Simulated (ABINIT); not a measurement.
# Quasiparticle gap of LiBr (Fm-3m) in ABINIT, part 3 of 3

Aim: the G0W0 gap of LiBr (Fm-3m) on PBE, step by step.

ABINIT 10.8.3; PBE and many-body steps on it, plane waves. Known limits of the many-body steps: not at the basis limit; no spin-orbit coupling; coarse k mesh.

So far. Step 4 (Empty states on the mesh, 4×4×4 mesh, 40 bands): On this mesh the gap is 4.938 eV. Step 5 (Screening, 4×4×4 mesh, 36 bands, screening to 108.8 eV): Local fields lower ε∞ by 15 %. On a Γ-centred mesh this coarse the value itself is usually too large, while a short band sum pulls it down.

## (6) Self-energy, 4×4×4 mesh, 36 bands, screening to 108.8 eV

The self-energy is evaluated for the states that the input lists, and the levels follow from it, in one-shot runs by the linearised quasiparticle equation.

This step: G0W0 on PBE, plane waves, norm-conserving pseudopotentials.

Input file run.abi:

```
acell 3*1.0 Angstrom
rprim 
  0.000000000000 2.750650000000 2.750650000000
  2.750650000000 0.000000000000 2.750650000000
  2.750650000000 2.750650000000 0.000000000000
ntypat 2
znucl 3 35
natom 2
typat 1 2
xred 
  0.000000000000 0.000000000000 0.000000000000
  0.500000000000 0.500000000000 0.500000000000
pp_dirpath "pseudos"
pseudos "Li.upf, Br.upf"
ecut 33
ngkpt 4 4 4
nshiftk 1
shiftk 0 0 0
kptopt 1
chksymbreak 0
istwfk *1
occopt 1
irdwfk 1
optdriver 4
nband 36
gwcalctyp 0
ecutsigx 33
symsigma 1
nkptgw 1
kptgw 
  0.0000000000 0.0000000000 0.0000000000
bdgw 
  3 9
ecuteps 4
irdscr 1
ppmodel 1
indata_prefix "in"
outdata_prefix "out"
tmpdata_prefix "tmp"
```

The run is started by

```console
$ OMP_NUM_THREADS=1 mpirun -n 4 abinit run.abi > log
```

Numbers of over 12 decimals in the logs are rounded to 6 here.

What it wrote:

```text
.Version 10.8.3 of ABINIT. v10.8.2 released Aug 2026.

 Symmetries : space group Fm -3 m (#225); Bravais cF (face-center cubic)
[... echo of the input left out ...]
== DATASET  1 ==================================================================
-   mpi_nproc: 4, omp_nthreads: 1 (-1 if OMP is not activated)

--- !DatasetInfo
iteration_state: {dtset: 1, }
dimensions: {natom: 2, nkpt: 8, mband: 36, nsppol: 1, nspinor: 1, nspden: 1, mpw: 2637, }
cutoff_energies: {ecut:  33.0, pawecutdg:  -1.0, }
electrons: {nelect:   1.00000000E+01, charge:   0.00000000E+00, occopt:   1.00000000E+00, tsmear:   1.00000000E-02, }

 SIGMA: Calculation of the GW corrections

 Based on a program developped by R.W. Godby, V. Olevano, G. Onida, and L. Reining.
 Incorporated in ABINIT by V. Olevano, G.-M. Rignanese, and M. Torrent.
.Using double precision arithmetic ; gwpc =  8

[... cell and pseudopotentials left out ...]
--------------------------------------------------------------------------------

 ==== K-mesh for the wavefunctions ====
 Number of points in the irreducible wedge :     8
[... list of points left out ...]
 Together with 48 symmetry operations and time-reversal symmetry
 yields    64 points in the full Brillouin Zone.

 ==== Q-mesh for screening function ====
 Number of points in the irreducible wedge :     8
[... list of points left out ...]
 Together with 48 symmetry operations and time-reversal symmetry
 yields    64 points in the full Brillouin Zone.

 vcoul_init : cutoff-mode = AUXILIARY_FUNCTION
 q-points for optical limit:   1
     1)      0.000010    0.000020    0.000030
 setmesh: FFT mesh size selected  =    40x   40x   40
          total number of points  =        64000

 Number of electrons calculated from density =   10.0000; Expected =   10.0000
 average of density, n =  0.035601
 r_s =    1.8857
 omega_plasma =   18.2008 [eV]

 === KS Band Gaps ===
  >>>> For spin  1
   Minimum direct gap =   4.9381 [eV], located at k-point      :   0.0000  0.0000  0.0000
   Fundamental gap    =   4.9381 [eV], Top of valence bands at :   0.0000  0.0000  0.0000
                                       Bottom of conduction at :   0.0000  0.0000  0.0000
 SIGMA fundamental parameters:
 PLASMON POLE MODEL  1
 number of plane-waves for SigmaX                 2637
 number of plane-waves for SigmaC and W            113
 number of plane-waves for wavefunctions          2637
 number of bands                                    36
 number of independent spin polarizations            1
 number of spinorial components                      1
 number of k-points in IBZ                           8
 number of q-points in IBZ                           8
 number of symmetry operations                      48
 number of k-points in BZ                           64
 number of q-points in BZ                           64
 number of frequencies for dSigma/dE                 9
 frequency step for dSigma/dE [eV]                0.25
 number of omega for Sigma on real axis              0
 max omega for Sigma on real axis  [eV]           0.00
 zcut for avoiding poles [eV]                     0.10

 EPSILON^-1 parameters (SCR file):
 dimension of the eps^-1 matrix on file            113
 dimension of the eps^-1 matrix used               113
 number of plane-waves for wavefunctions          2637
 number of bands                                    36
 number of q-points in IBZ                           8
 number of frequencies                               2
 number of real frequencies                          1
 number of imag frequencies                          1

 matrix elements of self-energy operator (all in [eV])

 Perturbative Calculation

--- !SelfEnergy_ee
iteration_state: {dtset: 1, }
kpoint     : [   0.000,    0.000,    0.000, ]
spin       : 1
KS_gap     :    4.938
QP_gap     :    6.868
Delta_QP_KS:    1.930
data: !SigmaeeData |
     Band     E0 <VxcDFT>   SigX SigC(E0)      Z dSigC/dE  Sig(E)    E-E0       E
        3   0.621 -13.199 -16.749   2.272   0.811  -0.233 -14.235  -1.036  -0.415
        4   0.621 -13.199 -16.749   2.272   0.811  -0.233 -14.235  -1.036  -0.415
        5   0.621 -13.199 -16.749   2.272   0.811  -0.233 -14.235  -1.036  -0.415
        6   5.559  -8.498  -4.276  -3.162   0.842  -0.187  -7.605   0.893   6.453
        7  11.140  -8.410  -3.721  -3.349   0.833  -0.201  -7.294   1.116  12.256
        8  11.140  -8.410  -3.721  -3.349   0.833  -0.201  -7.294   1.116  12.256
        9  11.140  -8.410  -3.721  -3.349   0.833  -0.201  -7.294   1.116  12.256

== END DATASET(S) ==============================================================
================================================================================

 -outvars: echo values of variables after computation  --------
           etotal      0.0000000000E+00
            nband          36
             nkpt           8
          spgroup         225
 [... the other variables as echoed above ...]

 Calculation completed.
```

The job ended after 2.3 s (4 MPI ranks of Intel Xeon Platinum 8488C (Sapphire Rapids), shared host; peak memory 0.15 GiB; 8.5 s of CPU time).

Numbers from this step:

```yaml
g0w0_gap_on_the_points_computed: 6.868 eV
starting_gap_on_the_mesh: 4.938 eV
k_of_the_valence_top: 0, 0, 0
k_of_the_conduction_bottom: 0, 0, 0
z_at_the_valence_top: 0.811
z_at_the_conduction_bottom: 0.842
least_direct_g0w0_gap_on_the_computed_points: 6.868 eV
```

The gap on the mesh goes from 4.94 eV to 6.87 eV, a correction of +1.93 eV.

Limits: finite bands, cutoff and mesh; no spin-orbit coupling; coarse k mesh. v1 is the top filled band, c1 the lowest empty one. The levels before and after the correction (eV, zero at the valence-band top of each column):

|  | conduction bottom | valence top |
| --- | --- | --- |
| Kohn-Sham | 4.94 | 0.00 |
| G0W0 | 6.87 | 0.00 |

|  | level | energy (eV) |
| --- | --- | --- |
| Kohn-Sham | Γ v3-v1 | 0.000 |
| Kohn-Sham | Γ c1 | 4.938 |
| Kohn-Sham | Γ c2-c4 | 10.519 |
| G0W0 | Γ v3-v1 | 0.000 |
| G0W0 | Γ c1 | 6.868 |
| G0W0 | Γ c2-c4 | 12.671 |

## (7) Where the time went

Times are wall times on 4 MPI ranks of Intel Xeon Platinum 8488C (Sapphire Rapids), shared host, good to a factor of about two.

| step | time | share | memory (GiB) |
| --- | --- | --- | --- |
| ground state | 4.3 s | 21 % | 0.32 |
| bands along the symmetry lines | 5.4 s | 27 % | 0.3 |
| empty states on the mesh | 4.9 s | 24 % | 0.29 |
| screening | 3.3 s | 16 % | 0.45 |
| self-energy | 2.3 s | 12 % | 0.15 |

## (8) What came out

* PBE gap: 4.93 eV, indirect (only 5 meV under the direct gap)
* G0W0 gap on the mesh: 6.87 eV
* GW settings: 4×4×4 mesh, 36 bands, screening to 108.8 eV, Godby-Needs plasmon pole
* known limits: not at the basis limit; no spin-orbit coupling; coarse k mesh

G0W0 moves the gap on the mesh from 4.94 eV to 6.87 eV (+1.93 eV), with Z of 0.81 and 0.84 at the edges. Local fields lower the RPA ε∞ on this mesh from 3.95 to 3.34; a Γ-centred mesh this coarse tends to raise both, most where the direct gap is narrow, while a short band sum lowers them. Only 1 of the mesh's irreducible points was corrected, so a valley elsewhere could overtake. Bands and cutoff are finite, so the gap is not at the basis limit. The miss can reach some tenths of an eV and take either sign; the mesh is an error of its own. In the G0W0 run levels were corrected at 1 k point alone, so a gap called «on the mesh» is the least over those, and an edge elsewhere would be missed. The 4×4×4 mesh is coarse for this cell, which bears on the long-range parts of exchange and screening. The many-body steps are scalar-relativistic: spin-orbit coupling is not in them.

[Paths, hosts, dates, memory and timing lines, banners, echoed tables and standing remarks are left out of the program output.]

[Logs are printed without paths, hosts, clocks, repeated set-up lines and the standing remarks that a program may print on its own settings, such as how far it seeks lower states.]

[Runs of the session that timed out or met a known fault of the program may be left out.]

[Hosts, paths, dates, database ids (printed as entryN), source tags and the programs' standing remarks are cut or masked in the printed files.]

[G0W0 gaps are taken among the corrected bands and points alone; a level outside them can change the order at an edge.]

[Where the unnamed code stands beside ABINIT at settings called matched, ABINIT's density can come from a denser mesh and the files from another edition; pairs whose starting gaps differed by over 0.03 eV were left out, so agreement reads better than it is.]
